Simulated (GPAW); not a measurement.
## Energy-loss spectra of SnO2 (Cassiterite) at finite momentum

What would EELS show for SnO2 (Cassiterite) at finite q?

Method: DFT, LDA, plane-wave PAW (GPAW data sets), scalar-relativistic, RPA, finite momentum transfer, in GPAW 26.7.0.

## Step 1: The starting structure

Symmetry: P4_2/mnm, No. 136, tetragonal system. Conventional cell: a = 4.738 Å, b = 4.738 Å, c = 3.187 Å, α = 90.00°, β = 90.00°, γ = 90.00°. Sn has 6 O at 2.05 to 2.06 Å nearest. O has 3 Sn at 2.05 to 2.06 Å nearest. Farther neighbours and most contacts between anions are not listed.

Structure file:

```cif
data_structure
_symmetry_space_group_name_H-M 'P 1'
_symmetry_Int_Tables_number 1
_cell_length_a 4.7380
_cell_length_b 4.7380
_cell_length_c 3.1865
_cell_angle_alpha 90.000
_cell_angle_beta 90.000
_cell_angle_gamma 90.000
_cell_volume 71.53
loop_
_atom_site_label
_atom_site_type_symbol
_atom_site_fract_x
_atom_site_fract_y
_atom_site_fract_z
_atom_site_occupancy
Sn1 Sn 0.50000 0.50000 0.50000 1
Sn2 Sn 0.00000 0.00000 0.00000 1
O3 O 0.80710 0.19290 0.50000 1
O4 O 0.69290 0.69290 0.00000 1
O5 O 0.19290 0.80710 0.50000 1
O6 O 0.30710 0.30710 0.00000 1
```

## Step 2: Bands for the response

The response needs many more empty bands than the density does.

This step: DFT, LDA, plane-wave PAW (GPAW data sets), scalar-relativistic, bands at fixed density (GPAW 26.7.0).

File nscf.py:

```python
from ase.dft.bandgap import bandgap
from gpaw import GPAW, FermiDirac

calc = GPAW('gs.gpw').fixed_density(kpts={'size': (7, 7, 9), 'gamma': True}, nbands=84, convergence={'bands': 78},
                                    occupations=FermiDirac(0.001), txt='nscf.txt')
print('gap (eV)', bandgap(calc, output=None)[0])
print('direct gap (eV)', bandgap(calc, direct=True, output=None)[0])
print('top band over the Fermi level (eV)', min(calc.get_eigenvalues(kpt=k)[77] for k in range(len(calc.get_ibz_k_points()))) - calc.get_fermi_level())
calc.write('full.gpw', mode='all')
```

Started as:

```
$ OMP_NUM_THREADS=1 python nscf.py
```

Numbers of over 12 decimals in the logs are rounded to 6 here.

Log:

```text
Diagonalizing LCAO Hamiltonian
Converting LCAO to pw mode
convergence criteria:
- Maximum integral of absolute [eigenst]ate change: 4e-08 eV^2 / valence electron
maximum number of iterations: 150

SCF iterations
|iter     |      energy | eigst |  dens |
|iter:   1||             | +3.52 |       |
|iter:   2||             | +2.34 |       |
|iter:   3||             | +1.41 |       |
[...]
|iter:  16||             | -7.02 |       |
|iter:  17||             | -7.38 |       |
|iter:  18||             | -7.69c|       |
SCF steps: 18
  __  _  _
 | _ |_)|_||  |
 |__||  | ||/\| - 26.7.0

Versions:
  Python: 3.12.14
  ASE:    3.29.0
  Numpy:  2.5.5
  Scipy:  1.18.1
  Libxc:  7.0.0

Input parameters:
  mode=PW(ecut=500.0),
  convergence={'bands': 78},
  gpts=array([25, 25, 18]),
  kpts=MonkhorstPack(size=(7, 7, 9), gamma=True),
  maxiter=150,
  nbands=84,
  occupations=Occupations(name='fermi-dirac', width=0.001, fixmagmom=False),
  parallel={},
  xc=XC(name='LDA')

--- standard output ---
gap (eV) 1.132899
direct gap (eV) 1.132899
top band over the Fermi level (eV) 39.826417
```

Wall time 6.3 min (1 thread of Arm Neoverse V1, shared host); peak memory 0.39 GiB.

Read-outs, printed or worked out from the files:

| Property | Result |
| --- | --- |
| gap on the k-mesh | 1.133 eV |
| direct gap on the mesh | 1.133 eV |

## Step 3: Loss at finite momentum

The inverse dielectric function at finite momentum is what electrons and inelastic X-rays measure.

This step: DFT, LDA, plane-wave PAW (GPAW data sets), scalar-relativistic, RPA, finite momentum transfer (GPAW 26.7.0).

File eels.py:

```python
import numpy as np
from gpaw.response.df import DielectricFunction

df = DielectricFunction('full.gpw', frequencies={'type': 'nonlinear', 'domega0': 0.03, 'omega2': 8},
                        ecut=50,
                        eta=0.15,
                        nbands=78,
                        txt='df.txt')
for i, q_c in enumerate([[0.1428571429, 0.0000000000, 0.0000000000], [0.2857142857, 0.0000000000, 0.0000000000], [0.4285714286, 0.0000000000, 0.0000000000]]):
    df.get_eels_spectrum(xc='RPA', q_c=np.array(q_c), filename=f'eels_{i}.csv')
```

Started as:

```
$ OMP_NUM_THREADS=1 python eels.py
```

Log:

```text
Using integrator: PointIntegrator
NonLinearFrequencyDescriptor(from 0.000 to 64.819 eV, 497 points)
Nonperiodic BCs:  [False False False]
Using integrator: PointIntegrator
NonLinearFrequencyDescriptor(from 0.000 to 64.819 eV, 497 points)
Nonperiodic BCs:  [False False False]

Calculating chi0 body with:
    Ground state adapter containing:
    Number of spins: 1
    Number of kpoints: 441
    Number of irreducible kpoints: 80
    Number of completely occupied states: 26
    Number of partially occupied states: 26

    Linear response parametrization:
    q_c: [0.1428571429, 0.0, 0.0]
    Number of frequency points: 497
    Planewave cutoff: 50.0
    Number of bands: 78
    Number of planewaves: 57
    Broadening (eta): 0.15

Integrating chi0 body.

Symmetries of q_c:
    Direct symmetries (Uq -> q): 2
    Indirect symmetries (TUq -> q): 0
In total 2 allowed symmetries.

245 groups of equivalent kpoints. 44.444444% reduction.

Integral kind: spectral function
```

The job ended after 3.1 min (1 thread; peak memory 0.33 GiB).

This step gave:

```
centre of weight of the strongest loss peak in the window : 23.95 eV
```

The loss function −Im 1/ε(q,E) has structure finer than the step of the table below, so its rows give means over 1 eV, whole bins alone (the curve runs from 0 to 36 eV). Peaks (eV: height): q = 0.19 Å⁻¹ 20.2: 1.12, 23.7: 1.17, 32.3: 0.901; q = 0.38 Å⁻¹ 18.9: 1.04, 24.0: 1.05, 32.3: 0.871; q = 0.57 Å⁻¹ 18.7: 0.933, 21.9: 0.945, 32.3: 0.851.

The momentum lies along (1.00, 0.00, 0.00); sum at mesh points, not converged in k. The loss function −Im 1/ε(q,E) by energy loss; means over each step:

```
energy loss (eV)  q = 0.19 Å⁻¹  q = 0.38 Å⁻¹  q = 0.57 Å⁻¹
               1       0.00184       0.00132        9.8e-4
               2        0.0132       0.00495       0.00325
               3        0.0503        0.0305        0.0106
               4        0.0591        0.0583        0.0423
               5        0.0663        0.0636        0.0594
               6        0.0914        0.0861        0.0784
               7         0.154         0.140         0.112
               8         0.166         0.143         0.123
               9         0.158         0.144         0.129
              10         0.236         0.212         0.168
              11         0.298         0.276         0.253
              12         0.318         0.294         0.251
              13         0.272         0.273         0.273
              14         0.292         0.317         0.337
              15         0.423         0.434         0.451
              16         0.499         0.494         0.494
              17         0.621         0.608         0.590
              18         0.817         0.811         0.779
              19          1.02         0.993         0.916
              20          1.07         0.964         0.840
              21         0.980         0.905         0.804
              22          1.03         0.989         0.914
              23          1.04         0.939         0.865
              24          1.09          1.03         0.887
              25         0.992         0.960         0.902
              26         0.872         0.863         0.845
              27         0.794         0.808         0.799
              28         0.768         0.783         0.785
              29         0.712         0.726         0.758
              30         0.591         0.623         0.660
              31         0.700         0.718         0.735
              32         0.854         0.837         0.822
              33         0.737         0.741         0.732
              34         0.650         0.646         0.648
              35         0.573         0.592         0.616
```

## Step 4: Summary of results

```json
{
 "centre of weight of the strongest loss peak in the window (loss at finite momentum, q = 0.19 per Å)": "23.9 eV"
}
```

What this shows: At q = 0.19 Å⁻¹ the loss function has distinct maxima near 20.2 eV, 23.7 eV, 28.4 eV and 32.2 eV. Heights and fine structure depend on the k-mesh and the broadening typed. The window ends at 36 eV, and stronger loss can lie above it. Excitons are missing, and the LDA gap sets the onset of loss too low as a rule.

[Machine, clock and banner lines and Python warnings are left out of the logs.]

[Logs are printed without paths, hosts, clocks, repeated set-up lines and the standing remarks that a program may print on its own settings, such as how far it seeks lower states.]

[Hosts, paths, dates, database ids (printed as entryN), source tags and the programs' standing remarks are cut or masked in the printed files.]
